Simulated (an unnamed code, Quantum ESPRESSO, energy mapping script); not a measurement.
# CrB2: J from the energies of magnetic orders

Wanted: the magnetic order of CrB2, its couplings and an estimate of its ordering temperature, by PBE+U (-1.75 eV), QE, GBRV.

Method: PBE with U = -1.75 eV on Cr d; plane waves, collinear spin, no spin–orbit coupling, in Quantum ESPRESSO 7.5.

## 1. The structure

Symmetry: P6/mmm, No. 191, hexagonal system. The conventional cell has a = 2.970 Å, b = 2.970 Å, c = 3.070 Å, α = 90.00°, β = 90.00°, γ = 120.00°. Cr has 12 B at 2.30 Å nearest. Nearest to B lie 3 B at 1.71 Å and 6 Cr at 2.30 Å. Farther neighbours are not listed.

As a file:

```cif
data_structure
_symmetry_space_group_name_H-M 'P6/mmm'
_symmetry_Int_Tables_number 191
_cell_length_a 2.9700
_cell_length_b 2.9700
_cell_length_c 3.0700
_cell_angle_alpha 90.000
_cell_angle_beta 90.000
_cell_angle_gamma 120.000
_cell_volume 23.45
loop_
_atom_site_label
_atom_site_type_symbol
_atom_site_symmetry_multiplicity
_atom_site_Wyckoff_symbol
_atom_site_fract_x
_atom_site_fract_y
_atom_site_fract_z
_atom_site_occupancy
Cr1 Cr 1 a 0.00000 0.00000 0.00000 1
B1 B 2 d 0.33333 0.66667 0.50000 1
```

A negative U is typed here on purpose; it favours fractional filling, the reverse of what U is for. These runs use Quantum ESPRESSO.

## 2. Run 1 (parallel; cell A, 6 atoms)

The parallel order is the zero of energy for this cell and mesh.

The potential files are GBRV's for PBE; pw.x takes the functional from them.

pw.in reads:

```
&control
  calculation = 'scf'
  prefix = 'pw'
  outdir = './tmp/'
  pseudo_dir = './pseudo/'
  verbosity = 'low'
/
&system
  ibrav = 0
  nat = 6
  ntyp = 2
  ecutwfc = 45
  ecutrho = 360
  nbnd = 34
  occupations = 'smearing'
  smearing = 'fd'
  degauss = 0.00734986
  nspin = 2
  starting_magnetization(1) = 0.1786
/
&electrons
  conv_thr = 1.5e-08
  electron_maxstep = 60
  mixing_beta = 0.3
  mixing_mode = 'plain'
/
ATOMIC_SPECIES
  Cr 51.9961 Cr.upf
  B 10.8100 B.upf
CELL_PARAMETERS angstrom
  2.97000000 0.00000000 0.00000000
  1.48500000 -2.57209545 -3.07000000
  1.48500000 2.57209545 -3.07000000
ATOMIC_POSITIONS crystal
  Cr 0.00000000 0.00000000 0.00000000
  Cr 0.50000000 0.50000000 0.50000000
  B 0.25000000 0.41666667 0.08333333
  B 0.75000000 0.91666667 0.58333333
  B 0.75000000 0.58333333 0.91666667
  B 0.25000000 0.08333333 0.41666667
K_POINTS automatic
  14 14 14 0 0 0
HUBBARD {ortho-atomic}
U Cr-3d -1.75
```

Command:

```bash
$ OMP_NUM_THREADS=1 mpirun -n 4 pw.x -nk 4 -in pw.in > pw.out
```

Log:

```text
Program PWSCF v.7.5 starts

     Parallel version (MPI & OpenMP), running on       4 processor cores
     Number of MPI processes:                 4
     Threads/MPI process:                     1

     MPI processes distributed on     1 nodes
     261024 MiB available memory on the printing compute node when the environment starts

 %%%%%%%%%%%%%%%%%%%%%%%%%%%%%%%%%%%%%%%%%%%%%%%%%%%%%%%%%%%%%%%%%%%%%%%%%%%%%%
     Error in routine card_hubbard (2):
     Unknown case for lda_plus_u_kind...
 %%%%%%%%%%%%%%%%%%%%%%%%%%%%%%%%%%%%%%%%%%%%%%%%%%%%%%%%%%%%%%%%%%%%%%%%%%%%%%

     stopping ...
--------------------------------------------------------------------------
MPI_ABORT was invoked on rank 0 in communicator MPI_COMM_WORLD
  Errorcode: 1

NOTE: invoking MPI_ABORT causes Open MPI to kill all MPI processes.
You may or may not see output from other processes, depending on
exactly when Open MPI kills them.
--------------------------------------------------------------------------
--------------------------------------------------------------------------

"abort". This may have caused other processes in the application to be
terminated by signals sent by prterun (as reported here).
--------------------------------------------------------------------------
```

The job ended after 0.5 s (4 MPI ranks of Arm Neoverse V2, shared host; peak memory 0.22 GiB).

The input was rejected at the start.

The program's message: “Error in routine card_hubbard (2): Unknown case for lda_plus_u_kind...”

The fault put into the input: a negative U.

## 3. Parallel start in cell B (6 atoms)

A new cell needs its own zero of energy.

Changes to pw.in since step 2:

```diff
@@ -31,13 +31,13 @@
   2.97000000 0.00000000 0.00000000
-  1.48500000 -2.57209545 -3.07000000
-  1.48500000 2.57209545 -3.07000000
+  -1.48500000 2.57209545 0.00000000
+  0.00000000 0.00000000 6.14000000
 ATOMIC_POSITIONS crystal
   Cr 0.00000000 0.00000000 0.00000000
-  Cr 0.50000000 0.50000000 0.50000000
-  B 0.25000000 0.41666667 0.08333333
-  B 0.75000000 0.91666667 0.58333333
-  B 0.75000000 0.58333333 0.91666667
-  B 0.25000000 0.08333333 0.41666667
+  Cr 0.00000000 0.00000000 0.50000000
+  B 0.33333333 0.66666667 0.25000000
+  B 0.33333333 0.66666667 0.75000000
+  B 0.66666667 0.33333333 0.25000000
+  B 0.66666667 0.33333333 0.75000000
 K_POINTS automatic
-  14 14 14 0 0 0
+  14 14 6 0 0 0
 HUBBARD {ortho-atomic}
```

Log:

```text
[banner, memory and clock lines left out]
Program PWSCF v.7.5 starts

 %%%%%%%%%%%%%%%%%%%%%%%%%%%%%%%%%%%%%%%%%%%%%%%%%%%%%%%%%%%%%%%%%%%%%%%%%%%%%%
     Error in routine card_hubbard (2):
     Unknown case for lda_plus_u_kind...
 %%%%%%%%%%%%%%%%%%%%%%%%%%%%%%%%%%%%%%%%%%%%%%%%%%%%%%%%%%%%%%%%%%%%%%%%%%%%%%

     stopping ...
MPI_ABORT was invoked on rank 0 in communicator MPI_COMM_WORLD
  Errorcode: 1

NOTE: invoking MPI_ABORT causes Open MPI to kill all MPI processes.
You may or may not see output from other processes, depending on
exactly when Open MPI kills them.

"abort". This may have caused other processes in the application to be
terminated by signals sent by prterun (as reported here).
```

Run time: 0.5 s. Hardware: 4 MPI ranks; peak memory 0.22 GiB.

The input was rejected at the start.

The program's message: “Error in routine card_hubbard (2): Unknown case for lda_plus_u_kind...”

The fault put into the input: a negative U.

## 4. Order 3: parallel, cell C of 6 atoms

The parallel order again, as the reference for this cell.

pw.in reads:

```
&control
  calculation = 'scf'
  prefix = 'pw'
  outdir = './tmp/'
  pseudo_dir = './pseudo/'
  verbosity = 'low'
/
&system
  ibrav = 0
  nat = 6
  ntyp = 2
  ecutwfc = 45
  ecutrho = 360
  nbnd = 34
  occupations = 'smearing'
  smearing = 'fd'
  degauss = 0.00734986
  nspin = 2
  starting_magnetization(1) = 0.1786
/
&electrons
  conv_thr = 1.5e-08
  electron_maxstep = 60
  mixing_beta = 0.3
  mixing_mode = 'plain'
/
ATOMIC_SPECIES
  Cr 51.9961 Cr.upf
  B 10.8100 B.upf
CELL_PARAMETERS angstrom
  -2.97000000 0.00000000 0.00000000
  0.00000000 0.00000000 -3.07000000
  0.00000000 -5.14419090 0.00000000
ATOMIC_POSITIONS crystal
  Cr 0.50000000 0.00000000 0.50000000
  Cr 0.00000000 0.00000000 0.00000000
  B 0.50000000 0.50000000 0.16666667
  B 0.00000000 0.50000000 0.66666667
  B 0.00000000 0.50000000 0.33333333
  B 0.50000000 0.50000000 0.83333333
K_POINTS automatic
  12 12 7 0 0 0
HUBBARD {ortho-atomic}
U Cr-3d -1.75
```

Log:

```text
[banner, memory and clock lines left out]
Program PWSCF v.7.5 starts

 %%%%%%%%%%%%%%%%%%%%%%%%%%%%%%%%%%%%%%%%%%%%%%%%%%%%%%%%%%%%%%%%%%%%%%%%%%%%%%
     Error in routine card_hubbard (2):
     Unknown case for lda_plus_u_kind...
 %%%%%%%%%%%%%%%%%%%%%%%%%%%%%%%%%%%%%%%%%%%%%%%%%%%%%%%%%%%%%%%%%%%%%%%%%%%%%%

     stopping ...
MPI_ABORT was invoked on rank 0 in communicator MPI_COMM_WORLD
  Errorcode: 1

NOTE: invoking MPI_ABORT causes Open MPI to kill all MPI processes.
You may or may not see output from other processes, depending on
exactly when Open MPI kills them.

"abort". This may have caused other processes in the application to be
terminated by signals sent by prterun (as reported here).
```

It took 0.5 s on 4 MPI ranks; peak memory 0.22 GiB.

The program refused the input before any cycle.

The program's message: “Error in routine card_hubbard (2): Unknown case for lda_plus_u_kind...”

The fault put into the input: a negative U.

## 5. Mapping onto a Heisenberg model

Each energy difference is a sum of couplings weighted by the pairs that the order reverses. A few near shells are fitted to the differences by least squares. Energies are those extrapolated to zero occupation width, not the free energies F.

No pair of orders in one cell converged with its signs kept, so no coupling can be fitted.

## 6. Summary of results

| Property | Result |
| --- | --- |
| couplings | not obtained |

The program refused these inputs, so nothing was computed. The fault in the inputs: a negative U.

[Logs and program files are shortened in this print: banners, set-up blocks, solver, clock and traceback lines can be left out without a mark of their own.]

[Logs are printed without paths, hosts, clocks, repeated set-up lines and the standing remarks that a program may print on its own settings, such as how far it seeks lower states.]

[Hosts, paths, dates, database ids (printed as entryN), source tags and the programs' standing remarks are cut or masked in the printed files.]

[Where a cell is said to come from a database of computed structures, the database is the Materials Project.]
